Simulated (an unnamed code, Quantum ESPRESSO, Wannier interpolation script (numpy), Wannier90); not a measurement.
# GaFe3: intrinsic Hall effects, part 4 of 4

Aim: the intrinsic anomalous Hall and Nernst conductivities of GaFe3, and how far they are converged.

Quantum ESPRESSO and Wannier90; PBE, plane waves, spinors with spin–orbit coupling; Wannier interpolation.

So far, Hall vector (S/cm (yz): step 8 (Hall conductivity by postw90) -490; step 9 (Wannier interpolation script (numpy), temperature 300 K, gauge …) -582.

### Step 10. Spin Hall conductivity by postw90

Level of this step: PBE plane-wave DFT on spinors with spin-orbit coupling, PseudoDojo norm-conserving fully relativistic potentials; Wannier interpolation, rigid bands, intrinsic parts; majority spin along the axis (Wannier90).

postw90 gives one component by its own formula, as a check of size and sign.

w.win reads:

```
(the same file with)
berry = true
berry_task = shc
shc_method = qiao
berry_kmesh = 20 20 20
shc_alpha = 1
shc_beta = 2
shc_gamma = 3
kubo_adpt_smr = false
kubo_smr_fixed_en_width = 0.1
fermi_energy_min = 16.6816
fermi_energy_max = 18.6816
fermi_energy_step = 0.1
```

On the command line:

```console
OMP_NUM_THREADS=1 mpirun -n 8 postw90.x w > shc.out
```

The program printed:

```text
[excerpt: banners, tables of k-points and intermediate centres left out]
                                    SYSTEM
                                    ------
                              Lattice Vectors (Ang)
                    a_1     0.000000   2.891594   2.891594
                    a_2     2.891594   0.000000   2.891594
                    a_3     2.891594   2.891594   0.000000
                   Unit Cell Volume:      48.35506  (Ang^3)
                        Reciprocal-Space Vectors (Ang^-1)
                    b_1    -1.086457   1.086457   1.086457
                    b_2     1.086457  -1.086457   1.086457
                    b_3     1.086457   1.086457  -1.086457
 *----------------------------------------------------------------------------*
 |   Site       Fractional Coordinate          Cartesian Coordinate (Ang)     |
 +----------------------------------------------------------------------------+
 | ga   1   0.00000   0.00000   0.00000   |    0.00000   0.00000   0.00000    |
 | fe   1   0.50000   0.50000   0.50000   |    2.89159   2.89159   2.89159    |
 | fe   2   0.75000   0.75000   0.75000   |    4.33739   4.33739   4.33739    |
 | fe   3   0.25000   0.25000   0.25000   |    1.44580   1.44580   1.44580    |
 *----------------------------------------------------------------------------*
 *-------------------------------- POSTW90 -----------------------------------*
 |  Number of Wannier Functions               :                62             |
 |  Number of electrons per state             :                 1             |
 |  Scissor shift applied to conduction bands :             0.000             |
 |  Number of valence bands                   :       not defined             |
 |  Fermi energy     :      21 steps from   16.682 to   18.682 eV             |
[... cut ...]
 | Completeness relation is fully satisfied [Eq. (B1), PRB 56, 12847 (1997)]  |
 +----------------------------------------------------------------------------+
 |                  b_k Vectors (Ang^-1) and Weights (Ang^2)                  |
 |                  ----------------------------------------                  |
 |            No.         b_k(x)      b_k(y)      b_k(z)        w_b           |
 |            ---        --------------------------------     --------        |
 +----------------------------------------------------------------------------+
 |                           b_k Directions (Ang^-1)                          |
 |                           -----------------------                          |
 |            No.           x           y           z                         |
 |            ---        --------------------------------                     |
 +----------------------------------------------------------------------------+
 Reading restart information from file w.chk :
 written on   at 19:46:27 ... done
 Reading overlaps from w.mmn in get_AA_R
 Computed and read Wannier centres different. This can happen for guiding_centres=T
 Reading spin matrices from w.spn in get_SS_R : Created
 Reading spin matrices from w.spn in get_SHC_R : Created
 Reading overlaps from w.mmn in get_SHC_R
 Properties calculated in module  b e r r y
   * Spin Hall Conductivity
     Qiao's SHC (Phys.Rev.B 98.214402)
     Fermi energy scan
 Calculation started
   k-points       wall      diff
 Interpolation grid: 20 20 20
 Using fixed smearing
       fixed smearing width    0.100 eV
 Output data files related to Spin Hall conductivity:
   * w-shc-fermiscan.dat
 All done: postw90 exiting
```

The component asked for, z:xy, has its spin off the axis of the moments.

T = 0 K, mesh [20, 20, 20]. Spin Hall conductivity, z:xy against shift of the Fermi energy, zero at the Fermi energy typed for the model:

```csv
shift of the Fermi energy (eV),"spin Hall conductivity, z:xy ((hbar/e) S/cm)"
-1.000,-361
-0.900,-34.9
-0.800,53
-0.700,148
-0.600,52.4
-0.500,25.2
-0.400,-13.4
-0.300,112
-0.200,40.1
-0.100,-59.3
0.000,-55.8
0.100,-18.6
0.200,0.6
0.300,4.1
0.400,-67.2
0.500,9.6
0.600,55.2
0.700,64.6
0.800,52.2
0.900,63.7
1.000,76
```

The scan is centred on the Fermi energy typed for the model. At zero temperature and on this coarse mesh it is a rough check: at zero shift it gives -55.8, and the dense sum at 300 K gave -123 for this component, at a Fermi energy moved by -35 meV. The two also damp close pairs of states differently (0.1 and 0.02 eV), which matters where spin–orbit splittings are that small.

### Step 11. Size in conductance quanta

The volume an atom is 12.09 Å³, and its cube root, d = 2.30 Å, serves as a length scale. One conductance quantum over that length gives (e²/h)/d = 3.874×10⁻⁵ S / 2.30×10⁻⁸ cm = 1684 S/cm. The computed -1008 S/cm is -0.60 of that. For a sample with a resistivity of 50 μΩ cm (σ = 2×10⁴ S/cm, a value assumed for the example) the Hall angle would be -1008/20000 = -5.0 %.

### Step 12. Results

```yaml
state: ferromagnetic
anomalous_hall_conductivity_at_300_k_yz_zx_xy: -582, -582, -582 S/cm
anomalous_nernst_conductivity_at_300_k: 0.12, 0.12, 0.12 A/(m K), in doubt
wannier_functions: 62, miss along the path 11 meV r.m.s. near the Fermi energy
```

What this shows: At 300 K the intrinsic Hall conductivity along the spin axis is -1008 S/cm. In doubt: the Nernst value (not converged in the mesh). A shift of the Fermi energy by ±0.1 eV moves the largest component between -582 and -301 S/cm, so doping, disorder or another functional can change it much. The curvature is concentrated in small spots (up to 664 Å² on the map), which is why the sums need dense meshes. No headline spin Hall value is taken, since the listed components don't have their spin along these moments. Only the intrinsic part is computed; wherever there are carriers, scattering adds side-jump and skew parts of either sign. The typed magnetic state was kept.

Computed beside measured (sizes) at 200 K:

| run | computed (A/(m K)) | measured | ratio |
| --- | --- | --- | --- |
| PBE | 0.284 | 5.2 | 0.05 |

How well it matches: The last run gives 0.05 of the measured value, a clear miss. The computed Nernst values are in doubt, as told above, and sizes hide their signs. Measured values hold side-jump and skew-scattering parts, disorder and temperature, and differ between samples; the intrinsic part is sensitive to where the functional puts states near the Fermi energy.

[Logs and program files are shortened in this print: banners, set-up blocks, solver, clock and traceback lines can be left out without a mark of their own.]

[Logs are printed without paths, hosts, clocks, repeated set-up lines and the standing remarks that a program may print on its own settings, such as how far it seeks lower states.]

[Hosts, paths, dates, database ids (printed as entryN), source tags and the programs' standing remarks are cut or masked in the printed files.]

[Where a cell is said to come from a database of computed structures, the database is the Materials Project.]

[Lattice constants of own cells that a recipe calls measured were typed without a cited source.]

[This study's Quantum ESPRESSO runs used version 7.5.]
